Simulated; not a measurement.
# Angle-resolved view of the (111) face of fcc Al (6-atom slab), part 2 of 3

Wanted: the bands by layer, the work function or ionisation potential, and valence spectra of the (111) face of fcc Al (6-atom slab).

Measurements to set the runs against:
- Work function, clean Al(111): 4.24 eV (quoted literature experimental value). Quoted in “Microstructure, Corrosion and Mechanical Properties of TiC Particles/Al-5Mg Composite Fillers for Tungsten Arc Welding of 5083 Aluminum Alloy”, 2019, pmc:6766326.

DFT, PBEsol, plane-wave PAW, scalar-relativistic; PAW set soft_1.

So far, work function, upper face (eV): step 2 (relaxation) 4.21.

**3. Bands by layer**

The main run: bands along the zone's path, each state's share in the top and middle regions, the DOS and the planar potential.

input.yaml

```yaml
crystal:
  lattice:
    - [2.8635066922, 0.0, 0.0]
    - [1.4317533461, 2.4798695393, 0.0]
    - [0.0, 0.0, 27.6902171181]
  atoms:
    - { symbol: Al, position: [0.0, 0.0, 0.7089046576] }
    - { symbol: Al, position: [0.3333333333, 0.3333333333, 0.6247422607] }
    - { symbol: Al, position: [0.6666666667, 0.6666666667, 0.54221786] }
    - { symbol: Al, position: [0.0, 0.0, 0.45778214] }
    - { symbol: Al, position: [0.3333333333, 0.3333333333, 0.3752577393] }
    - { symbol: Al, position: [0.6666666667, 0.6666666667, 0.2910953424] }
kpoints:
  mp_grid: { grid: [18, 18, 1] }
scf:
  occupations: { method: fermi_dirac, width: 0.05 }
  n_extra_bands: 8
hamiltonian:
  xc: pbesol
  pseudopotentials: { kind: paw, paw: { folder: soft_1 }, xc_functional: pbe }
output:
  forces: true
  write_potential: true
  volumetric_format: []
  dos:
    projected: true
    de: 0.05
    e_range: [-30, 12]
    method: { smearing: { sigma: 0.15, scheme: gaussian } }
  eigenstates:
    kpoints:
      - [-0.33333333, 0.33333333, 0.0]
      - [-0.36666667, 0.31666667, 0.0]
      - [-0.4, 0.3, 0.0]
      - [-0.43333333, 0.28333333, 0.0]
      - [-0.46666667, 0.26666667, 0.0]
      - [0.5, 0.25, 0.0]
      # [... 40 more points ...]
      - [-0.36666667, 0.26666667, 0.0]
      - [-0.35, 0.3, 0.0]
    e_range: [-8.0, 4.0]
    unfold:
      supercell_matrix: [[1, 0, 0], [0, 1, 0], [0, 0, 1]]
      layers:
        axis: 3
        edges: [0.14664, 0.41652, 0.41662, 0.58338, 0.58348, 0.85336]
```

Run with:

```
dft run input.yaml --threads 8 --pin off --max-ram 22528MiB --backend cpu --events-out ev --progress --plain --runs-dir out
```

Numbers of over 12 decimals in the logs are rounded to 6 here.

Log:

```text
[...]
Crystal: 6 atoms, lattice volume = 196.632 Å³
Basis set: ecut = 420 eV, 3849 PW (Γ), exchange–correlation on 40×40×384 points (8 copies of the dense FFT grid, shifted against one another)
Bands: 17, of which v1, the nominal top of the filled ones, is band 9 counted from 1 (8 counted from 0)
Symmetry: 12 space group operations
[...]
k-points: 37 of 324
[...]
SCF iter   1: F=—  HF=-3147.287941 eV  |F-HF|=—  |Δ(HF+E_count)|=         —  Δρ=1.95e-2  dr2=8.57e0  ethr=3.10e-3  ⟨swp⟩=9.7  Hψ=5042  notcnv=0  defer=5
[...]
SCF iter   8: F=-3146.429542 eV  HF=-3146.429542 eV  |F-HF|=3.29e-9  |Δ(HF+E_count)|=   9.08e-8  Δρ=1.30e-6  dr2=1.75e-8  ethr=5.56e-10  ⟨swp⟩=19.5  Hψ=5952  notcnv=0
SCF 1 converged in 8 iterations: F = -3146.429542 eV  dr2 = 1.75e-8
[...]
NSCF: frozen V_eff on 48 k-points
[...]
SCF converged after 8 iterations
Free energy (F): -3146.429542 eV
[...]
Internal energy: -3146.406260 eV  (E = F + TS)
E sigma→0 (E₀):  -3146.417901 eV
Entropy (-TS):   -0.023283 eV (-3.880 meV/atom)
Fermi energy:    1.941620 eV
[...]
--- Forces (eV/Å), atoms counted from 1 ---
  atom   1  Al     0.00000000     0.00000000    -0.00580578
  atom   2  Al     0.00000000     0.00000000     0.05289200
  atom   3  Al    -0.00000000    -0.00000000    -0.09499949
  atom   4  Al     0.00000000     0.00000000     0.09499949
  atom   5  Al    -0.00000000    -0.00000000    -0.05289200
  atom   6  Al     0.00000000    -0.00000000     0.00580578
  max |Σ_I F_I| component: 1.85e-17 eV/Å
--- Band table (eV; the first three rows and the last of 37) ---
  k-point 0: bands = [... 5 lower, -3.4107, -1.7123, 0.4132, 2.5206, 4.4080, 5.5842, 6.3980, 6.5489, ... 4 higher]
  k-point 1: bands = [... 5 lower, -3.3380, -1.6430, 0.4825, 2.5886, 4.4758, 5.6562, 6.4690, 6.6200, ... 4 higher]
  k-point 2: bands = [... 5 lower, -3.1205, -1.4353, 0.6896, 2.7912, 4.6760, 5.8696, 6.6779, 6.8288, ... 4 higher]
  k-point 36: bands = [... 5 lower, -0.6915, -0.1061, 0.1051, 0.1051, 0.5638, 1.2666, 1.2666, 2.7386, ... 4 higher]
```

Elapsed: 2.7 s, on 8 threads of Arm Neoverse V1, shared host; peak memory 0.62 GiB; 19 s of CPU time.

The column dr2 measures how far the density is from self-consistency, as an energy; F and HF (Harris–Foulkes) agree once it is small.

This step gave:

* free energy: -3146.4295 eV
* energy at zero smearing: -3146.4179 eV
* smearing term TS: 0.02328 eV
* Fermi energy: 1.942 eV
* zero of energy: Fermi level
* share of occupied states in no projected shell: 0.0152 of the occupied states in the window
* DOS at the Fermi level: 2.807 states/eV/cell
* work function, upper face: 4.137 eV
* work function, lower face: 4.137 eV

A(k,E), total over k along the path and E. Zero: Fermi level.

Ten even steps from '0' (0.03 eV⁻¹) to '9' (4.34 eV⁻¹), each cell a mean:
```
244356320000000001222224554463
354455112000000012333222113532
545564001210001210233122124334
434763100022222100132224555345
124551210000000000233332211421
345630020000000002123331112653
555621002100000121014332235545
457412000221112210023324442265
877211100012221000122322111367
784120110000000001202332223458
972111021000000012012333333368
932101102200000120021344334559
532110200122222200111244455476
232120120001110001101155545751
022211012000000011011135567610
023211101210001210021236775100
003220210122222100201224421000
002211120000100002112231000000
001222112100000021021220000000
000321201210001210212310000000
000132120012222001122200000000
000022212000000011123100000000
```
Columns: k along the path (Å⁻¹) from 0 to 3.46; rows upwards: E (eV) from -7.7 to 2.13.

A(k,E), top over k along the path and E. Zero: Fermi level.

Ten even steps from '0' (0.01 eV⁻¹) to '9' (1.50 eV⁻¹), each cell a mean:
```
244356320000000001222224554563
354355112000000012333222113532
545563001210001220243132124335
434763100022222100142224555345
225541210000000000233332211421
345630021000000002123331112663
655521002100000121014332235546
457312000221112210023324542264
776211200012221000122322211356
784120110000000001202332223358
961111021000000012012333333368
831201102200000120021343333559
432110200122222200211244455474
132120120001110001102145545741
022112012000000012011135677410
013111101210001210021125653100
002220210122222100211223310000
002211120000100002111231000000
000221112100000021021220000000
000221201221011210212200000000
000132120012222001122200000000
000022212000000011122100000000
```
Columns: k along the path (Å⁻¹) from 0 to 3.46; rows upwards: E (eV) from -7.7 to 2.13.

A(k,E), middle over k along the path and E. Zero: Fermi level.

Values in eV⁻¹, 12 rows by 16 columns, each cell a mean:
```
0.47 0.50 0.70 0.52 0.15 0.04 0.05 0.04 0.08 0.33 0.42 0.31 0.39 0.53 0.55 0.52
0.62 0.81 0.82 0.16 0.14 0.22 0.18 0.20 0.21 0.18 0.47 0.29 0.34 0.44 0.60 0.59
0.36 0.60 0.69 0.22 0.06 0.06 0.11 0.08 0.04 0.17 0.42 0.44 0.38 0.30 0.59 0.36
0.63 0.88 0.43 0.08 0.21 0.10 0.05 0.06 0.18 0.15 0.36 0.46 0.33 0.40 0.67 0.62
1.05 1.02 0.21 0.18 0.06 0.18 0.23 0.22 0.11 0.08 0.35 0.41 0.36 0.29 0.39 1.09
1.25 0.40 0.21 0.16 0.15 0.04 0.04 0.04 0.07 0.22 0.19 0.55 0.41 0.49 0.60 1.04
1.07 0.29 0.16 0.19 0.17 0.23 0.15 0.19 0.24 0.12 0.20 0.49 0.61 0.65 0.71 1.20
0.42 0.33 0.20 0.16 0.17 0.10 0.17 0.13 0.09 0.22 0.15 0.36 0.73 0.66 0.99 0.62
0.22 0.38 0.24 0.17 0.18 0.23 0.14 0.19 0.25 0.11 0.20 0.32 0.95 1.19 0.60 0.09
0.05 0.42 0.31 0.19 0.14 0.10 0.20 0.15 0.08 0.21 0.23 0.34 0.42 0.20 0.08 0.04
0.02 0.28 0.33 0.26 0.18 0.19 0.10 0.14 0.22 0.17 0.30 0.44 0.11 0.05 0.03 0.02
0.01 0.06 0.42 0.28 0.23 0.10 0.19 0.15 0.12 0.27 0.31 0.33 0.03 0.02 0.02 0.01
```
Columns: k along the path (Å⁻¹) from 0 to 3.46; rows upwards: E (eV) from -7.7 to 2.13.

Peaks of A(k,E) at the labelled points: for each region the eleven nearest the zero at most, each over 6 % of that point's highest, and the highest may be left out; weight and spread sum the levels within three half widths or 0.3 eV, so near peaks share levels. Peaks of the spectral function, the first 40 of 57 rows:

| point | weight on | E (eV) | A (1/eV) | weight near the peak | rms spread of levels (eV) |
| --- | --- | --- | --- | --- | --- |
| K | total | -3.18 | 5.707 | 6 | 0.238 |
| K | total | -2.74 | 5.56 | 6 | 0.238 |
| K | total | -1.86 | 4.697 | 4 | 0.245 |
| K | total | -1.4 | 2.701 | 3 | 0.216 |
| K | total | -0.68 | 3.594 | 2 | 0 |
| K | total | 0.82 | 3.886 | 3 | 0.136 |
| K | top | -3.16 | 1.401 | 1.867 | 0.226 |
| K | top | -2.74 | 2.103 | 1.867 | 0.226 |
| K | top | -1.88 | 1.507 | 1.282 | 0.246 |
| K | top | -1.4 | 0.832 | 0.876 | 0.216 |
| K | top | -0.68 | 1.339 | 0.758 | 0 |
| K | top | 0.82 | 1.41 | 1.065 | 0.133 |
| K | middle | -3.18 | 2.929 | 2.262 | 0.205 |
| K | middle | -1.84 | 1.701 | 1.436 | 0.237 |
| K | middle | -1.4 | 1.035 | 1.247 | 0.217 |
| K | middle | -0.68 | 0.915 | 0.483 | 0 |
| K | middle | 0.82 | 1.064 | 0.868 | 0.142 |
| Γ | total | -7.08 | 1.621 | 1 | 0 |
| Γ | total | -5.36 | 1.64 | 1 | 0 |
| Γ | total | -3.66 | 1.638 | 1 | 0 |
| Γ | total | -1.52 | 1.63 | 1 | 0 |
| Γ | total | 0.58 | 1.637 | 1 | 0 |
| Γ | top | -7.08 | 0.6 | 0.37 | 0 |
| Γ | top | -5.36 | 0.576 | 0.351 | 0 |
| Γ | top | -3.66 | 0.586 | 0.357 | 0 |
| Γ | top | -1.52 | 0.607 | 0.373 | 0 |
| Γ | top | 0.58 | 0.602 | 0.368 | 0 |
| Γ | middle | -7.08 | 0.42 | 0.259 | 0 |
| Γ | middle | -5.36 | 0.488 | 0.298 | 0 |
| Γ | middle | -3.66 | 0.465 | 0.284 | 0 |
| Γ | middle | -1.52 | 0.414 | 0.254 | 0 |
| Γ | middle | 0.58 | 0.423 | 0.26 | 0 |
| M | total | -5.06 | 3.775 | 4 | 0.24 |
| M | total | -4.62 | 3.823 | 4 | 0.24 |
| M | total | -3.78 | 3.347 | 2 | 0.058 |
| M | total | -3 | 2.129 | 2 | 0.259 |
| M | total | -2.48 | 2.021 | 2 | 0.259 |
| M | total | -1.28 | 2.343 | 2 | 0.14 |
| M | total | -1.1 | 2.336 | 2 | 0.14 |
| M | total | 0.48 | 3.244 | 2 | 0.029 |

The DOS has structure finer than the step of the table below, so its rows give means over 0.5 eV, whole bins alone (the curve runs from -12.8 to 2.02 eV). Peaks (eV: height): total -4.97: 2.44, -3.08: 2.76, -1.38: 2.65, -0.57: 3.59, -0.07: 2.94, 1.02: 3.16, 1.73: 3.16; Al 3p -4.97: 1.59, -3.08: 2.05, -1.98: 1.86, -1.38: 1.79, -0.57: 2.32, -0.07: 1.97, 1.73: 2.10; Al 3s -5.08: 0.853, -4.38: 0.779, -3.88: 0.729, -1.07: 0.832, -0.57: 1.12, -0.07: 0.825, 1.02: 0.954.

Table of DOS by E, zero at the Fermi level; means over each step; values in states/eV/cell:

| E (eV) | total | Al 3p | Al 3s |
| --- | --- | --- | --- |
| -12.0 | 0 | 0 | 0 |
| -11.5 | 2.5e-4 | 3.4e-5 | 2.2e-4 |
| -11.0 | 0.127 | 0.0275 | 0.0993 |
| -10.5 | 0.428 | 0.165 | 0.263 |
| -10.0 | 0.605 | 0.306 | 0.298 |
| -9.5 | 0.814 | 0.464 | 0.349 |
| -9.0 | 0.938 | 0.578 | 0.359 |
| -8.5 | 1.05 | 0.663 | 0.385 |
| -8.0 | 1.20 | 0.778 | 0.423 |
| -7.5 | 1.32 | 0.876 | 0.438 |
| -7.0 | 1.42 | 0.926 | 0.487 |
| -6.5 | 1.54 | 1.01 | 0.518 |
| -6.0 | 1.60 | 1.07 | 0.521 |
| -5.5 | 1.51 | 0.991 | 0.509 |
| -5.0 | 2.12 | 1.36 | 0.746 |
| -4.5 | 1.73 | 1.13 | 0.589 |
| -4.0 | 2.08 | 1.41 | 0.651 |
| -3.5 | 1.98 | 1.37 | 0.581 |
| -3.0 | 2.49 | 1.84 | 0.616 |
| -2.5 | 2.11 | 1.57 | 0.509 |
| -2.0 | 2.26 | 1.72 | 0.499 |
| -1.5 | 2.31 | 1.57 | 0.680 |
| -1.0 | 2.15 | 1.38 | 0.696 |
| -0.5 | 2.84 | 1.86 | 0.860 |
| 0.0 | 2.64 | 1.79 | 0.715 |
| 0.5 | 2.31 | 1.50 | 0.679 |
| 1.0 | 3.02 | 1.91 | 0.900 |
| 1.5 | 2.96 | 1.92 | 0.806 |

This run's widths, added to any smearing of the DOS itself: Gaussian 0.15 eV, Lorentzian 0.05 eV plus 0.03 an eV of depth. Intensity against binding energy, zero at the Fermi level; values in % of the maximum within 13 eV:

| binding energy (eV) | 21.2 eV | 60 eV | 1486.7 eV | 5950 eV |
| --- | --- | --- | --- | --- |
| -1 | 0.961 | 0.967 | 0.960 | 0.952 |
| 0 | 41.5 | 43.4 | 41.5 | 40.9 |
| 1 | 71.5 | 70.7 | 71.4 | 71.5 |
| 2 | 58.1 | 68.5 | 56.5 | 53.2 |
| 3 | 66.8 | 72.3 | 66.0 | 63.7 |
| 4 | 66.2 | 65.0 | 66.1 | 65.9 |
| 5 | 71.4 | 66.0 | 71.7 | 72.4 |
| 6 | 52.6 | 49.0 | 52.6 | 52.6 |
| 7 | 47.9 | 42.9 | 48.0 | 48.3 |
| 8 | 40.0 | 34.4 | 40.7 | 41.3 |
| 9 | 33.3 | 26.2 | 34.6 | 35.8 |
| 10 | 24.7 | 16.2 | 26.7 | 28.6 |
| 11 | 8.59 | 4.58 | 9.79 | 10.8 |
| 12 | - | 0.871 | 1.36 | 1.44 |

Maxima picked by a test of local sharpness, so broad peaks and shoulders can be missing; peaks within 0.45 eV of a curve's cut are left out. Valence peaks, by row, the first 40 of 54 rows:

| photon energy (eV) | binding energy (eV) | height (% of the maximum within 13 eV) | main shell | its share (%) |
| --- | --- | --- | --- | --- |
| 21.2 | 8.2 | 42.11 | Al 3s | 83.95 |
| 21.2 | 7.5 | 42.67 | Al 3s | 82.5 |
| 21.2 | 6.8 | 52.22 | Al 3s | 83.12 |
| 21.2 | 6.55 | 51.3 | Al 3s | 82.91 |
| 21.2 | 5.85 | 53.64 | Al 3s | 81.95 |
| 21.2 | 5 | 72 | Al 3s | 82.94 |
| 21.2 | 4.35 | 65.18 | Al 3s | 81.79 |
| 21.2 | 3.95 | 67.23 | Al 3s | 80.43 |
| 21.2 | 3.5 | 62.55 | Al 3s | 79.5 |
| 21.2 | 3.05 | 67.32 | Al 3s | 75.46 |
| 21.2 | 2.05 | 58.68 | Al 3s | 72.74 |
| 21.2 | 1.15 | 79.99 | Al 3s | 80.84 |
| 21.2 | 0.55 | 100 | Al 3s | 80.72 |
| 21.2 | 0.15 | 69.9 | Al 3s | 77.1 |
| 60 | 8.15 | 35.55 | Al 3s | 52.56 |
| 60 | 7.55 | 37.95 | Al 3p | 50.52 |
| 60 | 6.8 | 46.95 | Al 3s | 51.1 |
| 60 | 5.85 | 50.43 | Al 3p | 51.82 |
| 60 | 5 | 66.65 | Al 3p | 51.35 |
| 60 | 3.95 | 66.04 | Al 3p | 56.3 |
| 60 | 3.05 | 73.19 | Al 3p | 63.46 |
| 60 | 2.75 | 72.8 | Al 3p | 66.64 |
| 60 | 2 | 68.78 | Al 3p | 67.94 |
| 60 | 1.15 | 80.96 | Al 3p | 55.63 |
| 60 | 0.55 | 100 | Al 3p | 56.95 |
| 60 | 0.15 | 74.81 | Al 3p | 63.26 |
| 1487 | 8.95 | 34.9 | Al 3s | 89.5 |
| 1487 | 8.2 | 42.96 | Al 3s | 88.54 |
| 1487 | 7.45 | 43.24 | Al 3s | 87.5 |
| 1487 | 6.8 | 52.28 | Al 3s | 87.87 |
| 1487 | 5.8 | 53.44 | Al 3s | 87.13 |
| 1487 | 5 | 72.31 | Al 3s | 88.03 |
| 1487 | 4.35 | 65.91 | Al 3s | 87.22 |
| 1487 | 3.95 | 67.2 | Al 3s | 86.26 |
| 1487 | 3.5 | 61.81 | Al 3s | 85.44 |
| 1487 | 3.05 | 66.41 | Al 3s | 82.51 |
| 1487 | 2.05 | 57.03 | Al 3s | 80.42 |
| 1487 | 1.15 | 79.06 | Al 3s | 86.58 |
| 1487 | 0.55 | 100 | Al 3s | 86.66 |
| 1487 | 0.15 | 69.73 | Al 3s | 84.15 |

The planar mean, electrostatic potential oscillates, so the rows of the table below give means over windows of 1.15 Å about each position, cut where the curve ends. Its maxima inside the range that stand out by 2 % of the span (Å: eV): 8.1: -5.43, 9.2: -0.430, 10.4: -5.52, 11.5: -0.675, 12.7: -5.50, 13.8: -0.398, 15.0: -5.50, 16.2: -0.675, 17.3: -5.52, 18.5: -0.430, 19.6: -5.43. Its minima: 7.6: -6.05, 8.4: -6.11, 10.1: -6.14, 10.7: -6.12, 12.3: -6.12, 13.0: -6.14, 14.7: -6.14, 15.4: -6.12, 17.0: -6.12, 17.6: -6.14, 19.3: -6.11, 20.0: -6.05.

From the Fermi level. Table of planar mean, electrostatic potential by z; means over each step:

| z (Å) | planar mean, electrostatic potential (eV) |
| --- | --- |
| 0.57 | 4.14 |
| 1.72 | 4.14 |
| 2.88 | 4.14 |
| 4.02 | 4.13 |
| 5.17 | 4.09 |
| 6.33 | 3.18 |
| 7.47 | -3.71 |
| 8.62 | -4.16 |
| 9.77 | -3.94 |
| 10.92 | -4.35 |
| 12.07 | -4.08 |
| 13.22 | -4.23 |
| 14.37 | -3.83 |
| 15.52 | -4.46 |
| 16.67 | -3.98 |
| 17.82 | -4.34 |
| 18.97 | -3.77 |
| 20.12 | -4.21 |
| 21.27 | 2.93 |
| 22.42 | 4.07 |
| 23.57 | 4.13 |
| 24.72 | 4.14 |
| 25.87 | 4.14 |
| 27.02 | 4.14 |

Shapes are the site's partial DOS without matrix elements, which overweights lines from ligand s bands. Table of intensity by emission energy less the core level's binding energy, zero at the Fermi level; read off at these points; values in % of the unpolarised maximum:

| emission energy less the core level's binding energy (eV) | Al K-beta | Al K-beta, E along x | Al K-beta, E along y | Al K-beta, E along z | Al L2,3 |
| --- | --- | --- | --- | --- | --- |
| -12.0 | 2.44 | 2.50 | 2.50 | 2.32 | 1.55 |
| -11.0 | 6.63 | 6.72 | 6.72 | 6.44 | 13.4 |
| -10.0 | 19.6 | 20.2 | 20.2 | 18.4 | 34.2 |
| -9.0 | 33.7 | 34.7 | 34.7 | 31.8 | 42.0 |
| -8.0 | 45.9 | 47.1 | 47.1 | 43.5 | 49.6 |
| -7.0 | 55.4 | 57.4 | 57.4 | 51.4 | 57.0 |
| -6.0 | 63.2 | 67.2 | 67.2 | 55.3 | 61.9 |
| -5.0 | 72.1 | 77.8 | 77.8 | 60.7 | 79.8 |
| -4.0 | 82.1 | 89.2 | 89.2 | 67.9 | 76.7 |
| -3.0 | 99.0 | 100 | 100 | 96.7 | 72.4 |
| -2.9 | 99.8 | 101 | 101 | 97.5 | 72.0 |
| -2.0 | 96.4 | 96.9 | 96.9 | 95.3 | 61.4 |
| -1.2 | 91.9 | 83.1 | 83.1 | 109 | 88.8 |
| -1.0 | 89.8 | 80.1 | 80.1 | 109 | 87.3 |
| 0.0 | 55.7 | 49.7 | 49.7 | 59.1 | 46.1 |
| 1.0 | 7.04 | 6.53 | 6.53 | 7.40 | 0.570 |

Sums over each group's atoms; left-over states aren't shared out by site. Site centres, by row:

| group | element | shell | occupied states | centre of occupied part (eV) | centre up to the window's top (eV) |
| --- | --- | --- | --- | --- | --- |
| layer 1 | Al | 3s | 1.019 | -4.456 | -3.28 |
| layer 1 | Al | 3p | 1.928 | -3.603 | -2.277 |
| layer 2 | Al | 3s | 0.9172 | -4.809 | -3.441 |
| layer 2 | Al | 3p | 2.036 | -4.321 | -3.105 |
| layer 3 | Al | 3s | 0.9256 | -4.733 | -3.485 |
| layer 3 | Al | 3p | 2.035 | -4.3 | -3.137 |
| middle | Al | 3s | 0.9256 | -4.733 | -3.485 |
| middle | Al | 3p | 2.035 | -4.3 | -3.137 |
| other layers | Al | 3s | 1.936 | -4.624 | -3.358 |
| other layers | Al | 3p | 3.964 | -3.972 | -2.687 |

The spectra weight each projected shell by its atomic cross section (Dirac–Hartree–Slater) and angular factor, for linear light with the analyser at 0° from the polarisation. Broadening, on top of any smearing of the DOS itself: a Gaussian of 0.15 eV and a Lorentzian of 0.05 eV plus 0.03 times the binding energy (full widths), Fermi edge at 300 K. Each atom is damped by exp[−depth/(λ cos θ)], θ = 60° from the normal, λ from the universal curve. Curves are cut 10 eV under the photon energy, above any shell that the free atom's threshold puts out of reach, or at the lower edge of the window: 11.2 eV at 21.2 eV, 12.8 eV at 60 eV, 12.8 eV at 1486.7 eV and 12.8 eV at 5950 eV. Dipole terms alone, which is rough above 3 keV; no background, satellites or final-state effects.

Share of each shell in the spectrum's area (%), by photon energy:

| shell | 21.2 eV | 60 eV | 1486.7 eV | 5950 eV |
| --- | --- | --- | --- | --- |
| Al 3s | 81.0 | 44.8 | 86.7 | 97.1 |
| Al 3p | 19.0 | 55.2 | 13.3 | 2.9 |

Cross sections used, in Mb an electron:

| shell | 21.2 eV | 60 eV | 1486.7 eV | 5950 eV |
| --- | --- | --- | --- | --- |
| Al 3s | 0.15 | 0.11 | 3.5e-4 | 1.0e-5 |
| Al 3p | 0.070 | 0.084 | 4.0e-5 | 3.1e-7 |

Regions along c: top from 16.2 to 23.6 Å, middle from 11.5 to 16.2 Å.

States with weight above 0.08 nearest the zero at K of the zone, within the window kept, -8.0 to 2.1 eV (levels that the program groups as degenerate share a row):

| E (eV) | weight, total | weight, top | weight, middle |
| --- | --- | --- | --- |
| -3.19 | 1.00 | 0.17 | 0.67 |
| -3.18 | 2.00 | 0.47 | 1.06 |
| -2.76 | 2.00 | 0.84 | 0.33 |
| -2.63 | 1.00 | 0.39 | 0.21 |
| -2.05 | 1.00 | 0.41 | 0.19 |
| -1.84 | 2.00 | 0.59 | 0.83 |
| -1.38 | 1.00 | 0.29 | 0.42 |
| -0.68 | 2.00 | 0.76 | 0.48 |
| 0.80 | 2.00 | 0.74 | 0.51 |
| 1.09 | 1.00 | 0.32 | 0.35 |

States with weight above 0.08 nearest the zero at Γ of the zone, within the window kept, -8.0 to 2.1 eV (levels that the program groups as degenerate share a row):

| E (eV) | weight, total | weight, top | weight, middle |
| --- | --- | --- | --- |
| -7.07 | 1.00 | 0.37 | 0.26 |
| -5.35 | 1.00 | 0.35 | 0.30 |
| -3.65 | 1.00 | 0.36 | 0.28 |
| -1.53 | 1.00 | 0.37 | 0.25 |
| 0.58 | 1.00 | 0.37 | 0.26 |

States with weight above 0.08 nearest the zero at M of the zone, within the window kept, -8.0 to 2.1 eV (levels that the program groups as degenerate share a row):

| E (eV) | weight, total | weight, top | weight, middle |
| --- | --- | --- | --- |
| -3.83 | 1.00 | 0.37 | 0.26 |
| -3.71 | 1.00 | 0.30 | 0.40 |
| -2.99 | 1.00 | 0.32 | 0.36 |
| -2.48 | 1.00 | 0.35 | 0.30 |
| -1.33 | 1.00 | 0.38 | 0.23 |
| -1.05 | 1.00 | 0.35 | 0.31 |
| 0.45 | 1.00 | 0.33 | 0.34 |
| 0.50 | 1.00 | 0.38 | 0.24 |
| 1.98 | 1.00 | 0.36 | 0.27 |
| 1.98 | 1.00 | 0.36 | 0.29 |

The largest force component on a free atom is 0.053 eV/Å, a little over the usual target of 0.03 eV/Å. The work function differs by 0.07 eV from that of the relaxation's coarser mesh, a measure of the mesh error. At the Fermi level the DOS is 2.81 states/eV a cell, and on the broadened curves Al 3p holds 67 % of the total there.

(Part 2 of 3 ends here.)

[Logs are printed without paths, hosts, clocks, repeated set-up lines and the standing remarks that a program may print on its own settings, such as how far it seeks lower states.]

[Hosts, paths, dates, database ids (printed as entryN), source tags and the programs' standing remarks are cut or masked in the printed files.]

[Maps of the electrostatic potential energy from the program leave out the sawtooth potential of an applied field or a dipole correction, so their vacuum need not be flat; work functions include it.]
